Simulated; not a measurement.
# Charge state +1 of H_S in MgS (Fm-3m), part 2 of 2

How does the lattice of MgS (Fm-3m) respond to H_S at charge +1, and which states lie at the filling edge? The model is a cell of 54 host atoms with 1 S taken out and 1 H put in.

Plane-wave PAW DFT, PBEsol; relaxation and single points of a defect supercell at fixed charge in a uniform background.

So far: Set-up; Geometry, PBEsol.

### Step 3. Single point on the relaxed structure

Level of this step: plane-wave PAW DFT, PBEsol; single point of a charged defect supercell on the structure relaxed with PBEsol.

The relaxed structure is kept and the sampling changed to a 2×2×2 shifted mesh. This run also reports how far each state near the gap is spread.

The sampling is now a 2×2×2 shifted mesh.

Contents of qp1.point/input.yaml:

```yaml
crystal:
  checkpoint: "../qp1.relax_smeared.run"
  host: checkpoint
total_charge: 1
basis:
  ecutwfc: 420
  xc_grid: 2
hamiltonian:
  xc: pbesol
kpoints:
  mp_grid: { grid: [2, 2, 2], shift: [0.5, 0.5, 0.5] }
scf:
  occupations: { method: fermi_dirac, width: 0.01 }
  max_iter: 100
output:
  forces: true
  eigenvalues: true
  charged_corrections:
    epsilon: 5.53
    static_epsilon: 14.81
    defect_position: [0.5, 0.5, 0.5]
  eigenstates: { localisation: true }
  populations: true
  band_densities: [{ bands: [v1, v1] }, { bands: [c1, c1] }]
  write_density: true
  write_potential: true
  volumetric_format: npy
checkpoint:
  read: "../qp1.relax_smeared.run"
  write: "../qp1.point.run"
  compress: false
  write_wavefunctions: false
  write_every: 100000
```

Launch:

```console
> dft run input.yaml --threads 4 --pin off --max-ram 7536MiB --backend cpu --events-out ev --progress --plain --runs-dir out
```

Numbers of over 12 decimals in the logs are rounded to 6 here.

The log of the run:

```text
[...]
crystal.checkpoint: the structure is that of <dir>, a `relax` run, at its step 5: its result, under pbesol at a charge of 1 e; 54 atoms read, 0 with a starting moment; crystal.structure_sha256 for this input is
[...]
Crystal: 54 atoms, lattice volume = 939.229 Å³
Basis set: ecut = 420 eV, 18197 PW (Γ), exchange–correlation on 150×150×150 points (8 copies of the dense FFT grid, shifted against one another)
Bands: 267, of which v1, the nominal top of the filled ones, is band 213 counted from 1 (212 counted from 0)
Symmetry: 1 space group operations
[...]
k-points: 4 of 8 (time reversal used)
[...]
SCF iter   7: F=-74733.359449 eV  HF=-74733.359449 eV  |F-HF|=7.86e-10  |Δ(HF+E_count)|=   2.83e-8  Δρ=6.72e-7  dr2=4.98e-9  ethr=2.35e-11  ⟨swp⟩=16.2  Hψ=7642  notcnv=0
SCF 1 converged in 7 iterations: F = -74733.359449 eV  dr2 = 4.98e-9
[...]
SCF converged after 7 iterations
Free energy (F): -74733.359449 eV
[...]
Internal energy: -74733.359449 eV  (E = F + TS)
E sigma→0 (E₀):  -74733.359449 eV
Fermi energy:    7.782805 eV
[...]
--- Forces (eV/Å), atoms counted from 1 ---
  atom   1  Mg    -0.00483710     0.00130257     0.00429140
  atom   2  S     -0.00234492     0.00629067    -0.00499655
  [... 23 atoms left out ...]
  atom  26  S      0.01076911     0.00900396    -0.00162654
  [... 1 atom left out ...]
  atom  28  H      0.00312096     0.00676042     0.00037771
  atom  29  Mg     0.00053535    -0.00191914     0.02772746
  [... 2 atoms left out ...]
  atom  32  S      0.00791160     0.00554794     0.00341936
  atom  33  Mg    -0.00253082     0.02301127     0.00343090
  [... 1 atom left out ...]
  atom  35  Mg    -0.02845797    -0.00296463    -0.00391146
  [... 8 atoms left out ...]
  atom  44  S      0.00593610    -0.00453304    -0.00125379
  atom  45  Mg     0.02473392    -0.00092505    -0.00603572
  [... 1 atom left out ...]
  atom  47  Mg     0.00206345    -0.02871000     0.00051882
  [... 3 atoms left out ...]
  atom  51  Mg    -0.00390487     0.00066537    -0.02158289
  [... 3 atoms left out ...]
  max |Σ_I F_I| component: 1.41e-6 eV/Å
--- Charged-cell corrections in eV (Makov–Payne, q = +1.000 e, ε = 5.530 of the electrons, 14.810 with the ions) ---
[...]
E_corr1          = +0.383983  (monopole, q²α_M/2εL)
  F Makov-Payne    = n/a  (the rows are of the electrons' constant alone; dft place-levels tells what screens the charge)
[...]
--- Band table (eV) ---
[...]
[... further k-points left out ...]
--- Löwdin populations: 54 sites ---
  site symbol       q [e]
     0     Mg      8.5532
     1      S      7.2756
  [... 23 atoms left out ...]
    25      S      7.2705
  [... 1 atom left out ...]
    27      H      1.6224
    28     Mg      8.5709
  [... 2 atoms left out ...]
    31      S      7.2703
    32     Mg      8.5705
  [... 1 atom left out ...]
    34     Mg      8.5710
  [... 8 atoms left out ...]
    43      S      7.2705
    44     Mg      8.5706
  [... 1 atom left out ...]
    46     Mg      8.5712
  [... 3 atoms left out ...]
    50     Mg      8.5708
  [... 3 atoms left out ...]
  spilling = 0.009569 (of n_electrons = 426.000000)
--- Band densities, each state counted as filled ---
  window                                       electrons  max residual (eV)  cut levels
  bands: [v1, v1]                               2.000000             1.3e-9           1
  bands: [c1, c1]                               2.000000             1.2e-4           0
```

Run time: 70 s. Hardware: 4 threads of Arm Neoverse V2, shared host; peak memory 4.3 GiB.

Reading the cycles: dr2 is the Hartree energy of the density residual (eV), the measure of convergence; HF is the Harris–Foulkes estimate of the energy, which meets the free energy F at convergence.

Under PBEsol at a 2×2×2 shifted mesh the largest force component on this structure is 0.03 eV/Å.

States next to the filling edge at the first k-point, on the run's own zero (eigenstates.tsv). The participation number counts the atoms that a state is spread over, of 54; bands count from 0.

| spin | band | energy (eV) | occupation | participation | largest share on | share |
| --- | --- | --- | --- | --- | --- | --- |
| both | 207 | 5.791 | 2.00 | 23.3 | S48 | 0.08 |
| both | 208 | 5.826 | 2.00 | 29.0 | S44 | 0.05 |
| both | 209 | 5.928 | 2.00 | 30.5 | S54 | 0.05 |
| both | 210 | 5.928 | 2.00 | 30.5 | S44 | 0.05 |
| both | 211 | 6.194 | 2.00 | 29.0 | S4 | 0.05 |
| both | 212 | 6.194 | 2.00 | 29.1 | S18 | 0.05 |
| both | 213 | 9.745 | 0.00 | 33.4 | H28 | 0.08 |
| both | 214 | 9.939 | 0.00 | 37.5 | Mg11 | 0.06 |
| both | 215 | 9.939 | 0.00 | 37.5 | Mg23 | 0.06 |
| both | 216 | 10.079 | 0.00 | 34.6 | Mg53 | 0.07 |
| both | 217 | 10.229 | 0.00 | 41.3 | Mg43 | 0.04 |

Under PBEsol at the first k-point of a 2×2×2 shifted mesh, the highest filled state is spread over 29 of 54 atoms, and the lowest empty one, 3.55 eV above it, is spread over 33 of 54 atoms.

Löwdin populations of the atoms near the centre, and their excess over far atoms of the same element, which can also hold differences between inequivalent host sites (the log counts sites from 0):

| atom | distance from the centre (Å) | electrons | excess |
| --- | --- | --- | --- |
| H28 | 0.04 | 1.622 | - |
| Mg35 | 2.65 | 8.571 | 0.013 |
| Mg47 | 2.65 | 8.571 | 0.013 |
| Mg51 | 2.66 | 8.571 | 0.013 |
| Mg29 | 2.66 | 8.571 | 0.013 |
| Mg33 | 2.66 | 8.571 | 0.013 |
| Mg45 | 2.66 | 8.571 | 0.013 |
| S26 | 3.61 | 7.271 | -0.008 |

Smooth density of the highest filled band in the ac plane at fractional y = 0.500, through the centre, with atoms of S and H within 0.45 Å of it.

Ten even steps from '0' (0.00 × 1e-2 Å⁻³) to '9' (1.36 × 1e-2 Å⁻³), each cell a mean:
```
0000000000001100000000111000000
0012210000013431000000255310000
0024432100014972000000279731000
0013202210002660132000135203200
0002312420000120495200012238620
0000124421000001486310000148741
0000001211000000123100000012321
0000000000000000000000000000000
0012100000000000000000111000000
0136520000000000000000256410000
0137952000000000000000269730000
0012201100000000000000023101000
0000136620000000000000001246310
0000148841000000000000000269620
0000012321000000000000000023320
0000000000000000000000000000000
0111000000001100000000110000000
0245410000013541000000123210000
0259831000014982110000134321000
0025402210002550142000023003200
0001227731000111496200012224310
0000147851000000366310000233210
0000012331000000022100000001100
0000000000000000000000000000000
```
Columns run along a (11.0 Å), rows up along c (11.0 Å). Atoms in or near the plane, at fractional coordinates: S at (0.17, 0.17), S at (0.17, 0.50), S at (0.17, 0.83), S at (0.50, 0.17), H at (0.50, 0.50), S at (0.50, 0.83), S at (0.83, 0.17), S at (0.83, 0.50), S at (0.83, 0.83).

Smooth density of the lowest empty band in the ac plane at fractional y = 0.500, through the centre, with atoms of S and H within 0.45 Å of it.

Ten steps, logarithmic in the rise over the least value, from '0' (0.04 × 1e-2 Å⁻³) to '9' (1.35 × 1e-2 Å⁻³), each cell a mean:
```
4444322334444566666554433113444
4444432233344456665554444322344
3345554322235666654443245553223
2235545520015775553221135445311
2224555542222577775322235545532
3332355533444346665433433444543
4432113322455554444334443212344
4443102343455666665444443113444
4444312455545677777654343123555
5445653356655567888764455424566
6555787446766678888775467655566
6666567645777789987776457656666
6666657754678788876776547876556
6665446654678887765566544677545
5655323443567887765455553245444
5554212344456677766544443102344
4443112344434455666543333102344
3444323344444554445543234422233
2345555433334677753333345554222
1135545421112566785200145445322
3224555521233455677421124555533
4432345543455566555443323445544
5443212344556666654444432234444
5544212344455666665544433223445
```
Columns run along a (11.0 Å), rows up along c (11.0 Å). Atoms in or near the plane, at fractional coordinates: S at (0.17, 0.17), S at (0.17, 0.50), S at (0.17, 0.83), S at (0.50, 0.17), H at (0.50, 0.50), S at (0.50, 0.83), S at (0.83, 0.17), S at (0.83, 0.50), S at (0.83, 0.83).

Electrostatic potential energy in the ac plane at fractional y = 0.500, through the centre, with atoms of S and H within 0.45 Å of it. With pseudopotentials it is smooth inside the atoms' cores, unlike the true potential.

Ten even steps from '_' (-30 eV) to '@' (10 eV), each cell a mean:
```
@@@@@@@@@@@@@@@@@@@@@@@@@@@@@@@@@@@@@@@@@@@@@@@@@@@@@@@@@@@@@@
@@@@%%####%%@@@@@@@@@@@@@@##**##@@@@@@@@@@@@@@##****%%@@@@@@@@
@@@@##::__..++%%@@@@@@@@%%--__..==%%@@@@@@@@%%++..__::**@@@@@@
@@@@##::__..__==%%@@@@@@%%--__..__::%%@@@@@@@@**__......**@@@@
@@@@@@**....__..##@@@@@@@@##::______**@@@@@@@@%%==..____--%%@@
@@@@@@@@##==::--##@@@@@@@@@@%%==::::**@@@@@@@@@@@@**----++%%@@
@@@@@@@@@@@@%%%%@@@@@@@@@@@@@@@@%%%%%%@@@@@@@@@@@@@@@@%%%%@@@@
@@@@@@@@@@@@@@@@@@@@@@@@@@@@@@@@@@@@@@@@@@@@@@@@@@@@@@@@@@@@@@
@@@@@@@@@@@@@@@@@@@@@@@@@@@@@@@@@@@@@@@@@@@@@@@@@@@@@@@@@@@@@@
@@@@%%##**%%@@@@@@@@@@@@@@@@@@@@@@@@@@@@@@@@@@##**##%%@@@@@@@@
@@@@##::__..==%%@@@@@@@@@@@@%%##@@@@@@@@@@@@%%==____::##@@@@@@
@@@@%%::__::__--%%@@@@@@@@@@**__==@@@@@@@@@@@@++__......##@@@@
@@@@@@##..____..##@@@@@@@@@@@@**++%%@@@@@@@@@@%%==______==%%@@
@@@@@@@@##==::--##@@@@@@@@@@@@@@@@@@@@@@@@@@@@@@%%**----++%%@@
@@@@@@@@@@@@%%%%@@@@@@@@@@@@@@@@@@@@@@@@@@@@@@@@@@@@@@%%@@@@@@
@@@@@@@@@@@@@@@@@@@@@@@@@@@@@@@@@@@@@@@@@@@@@@@@@@@@@@@@@@@@@@
@@@@@@@@@@@@@@@@@@@@@@@@@@@@@@@@@@@@@@@@@@@@@@@@@@@@@@@@@@@@@@
@@@@%%****%%@@@@@@@@@@@@%%##++##%%@@@@@@@@@@@@##****%%@@@@@@@@
@@@@**::__..++%%@@@@@@@@%%--____--##@@@@@@@@%%==____::**@@@@@@
@@@@##::__..__==%%@@@@@@%%==__::..::##@@@@@@@@++__......**@@@@
@@@@@@**..____..##@@@@@@@@%%--______++@@@@@@@@%%==______==%%@@
@@@@@@@@##==::==##@@@@@@@@@@%%**----##@@@@@@@@@@@@**==--**%%@@
@@@@@@@@@@@@%%%%@@@@@@@@@@@@@@@@@@%%@@@@@@@@@@@@@@@@@@%%@@@@@@
@@@@@@@@@@@@@@@@@@@@@@@@@@@@@@@@@@@@@@@@@@@@@@@@@@@@@@@@@@@@@@
```
Columns run along a (11.0 Å; values clipped at the 3rd and 97th percentile), rows up along c (11.0 Å). Atoms in or near the plane, at fractional coordinates: S at (0.17, 0.17), S at (0.17, 0.50), S at (0.17, 0.83), S at (0.50, 0.17), H at (0.50, 0.50), S at (0.50, 0.83), S at (0.83, 0.17), S at (0.83, 0.50), S at (0.83, 0.83).

From the caveats of place-levels on the PBEsol run of this state at a 2×2×2 shifted mesh, each cut to its opening words:

- charge +1: it parts from the run at its places by a charge that spreads by about 2.9 Å along one vector (1.6 Å or more is wide), by its potential at epsilon 5.53, taken [...]
- charge +1: its alignment with the host at atomic sites is doubtful: the cell is too small to show whether the defect's potential has decayed: take a larger one

### Step 4. Summary of results

```json
{
  "charge": "+1",
  "total moment": "none, the run has no spin polarisation",
  "energy gained in the first finished relaxation of this state as set up": "0.51 eV, from the randomly displaced start",
  "largest displacement from the ideal sites": "0.08 Å",
  "neighbours of H28": "Mg 2.62, Mg 2.62, Mg 2.65, Mg 2.66, Mg 2.69, Mg 2.69 Å",
  "move of H28 off its site": "0.04 Å",
  "highest filled state at the first k-point": "spread over 29 of 54 atoms",
  "lowest empty state at the first k-point": "3.55 eV above it, spread over 33 of 54 atoms"
}
```

What this shows: At charge +1 the cell relaxes by 0.51 eV from its start (a figure that depends in part on that start) in its first finished relaxation; after the last one (PBEsol) atoms stand up to 0.08 Å from the ideal sites; at the first k-point the highest filled state is spread over 29 of 54 atoms and the lowest empty one lies 3.55 eV above it. place-levels (PBEsol) holds charge +1 at 0 μB. The energy fell by 0.506 eV from the randomly displaced start; against the sites as typed, Mg33 ends farthest off, by 0.08 Å, once the mean shift is taken out. Against a neutral run at the same places, place-levels reads the difference in charge as wide (2.95 Å where it is widest against the cell, wide from 1.55 Å); the carrier so read can be that of either run. Limits: PBEsol makes the gap too small and tends to spread out bound carriers.

[Logs are printed without paths, hosts, clocks, repeated set-up lines and the standing remarks that a program may print on its own settings, such as how far it seeks lower states.]

[Hosts, paths, dates, database ids (printed as entryN), source tags and the programs' standing remarks are cut or masked in the printed files.]

[A defect's name tells the site on which it was built; relaxed atoms can leave that site.]

[For some hosts the program warned that the k-mesh of the response run may be too coarse for force constants and the static dielectric constant; such warnings are not shown here.]
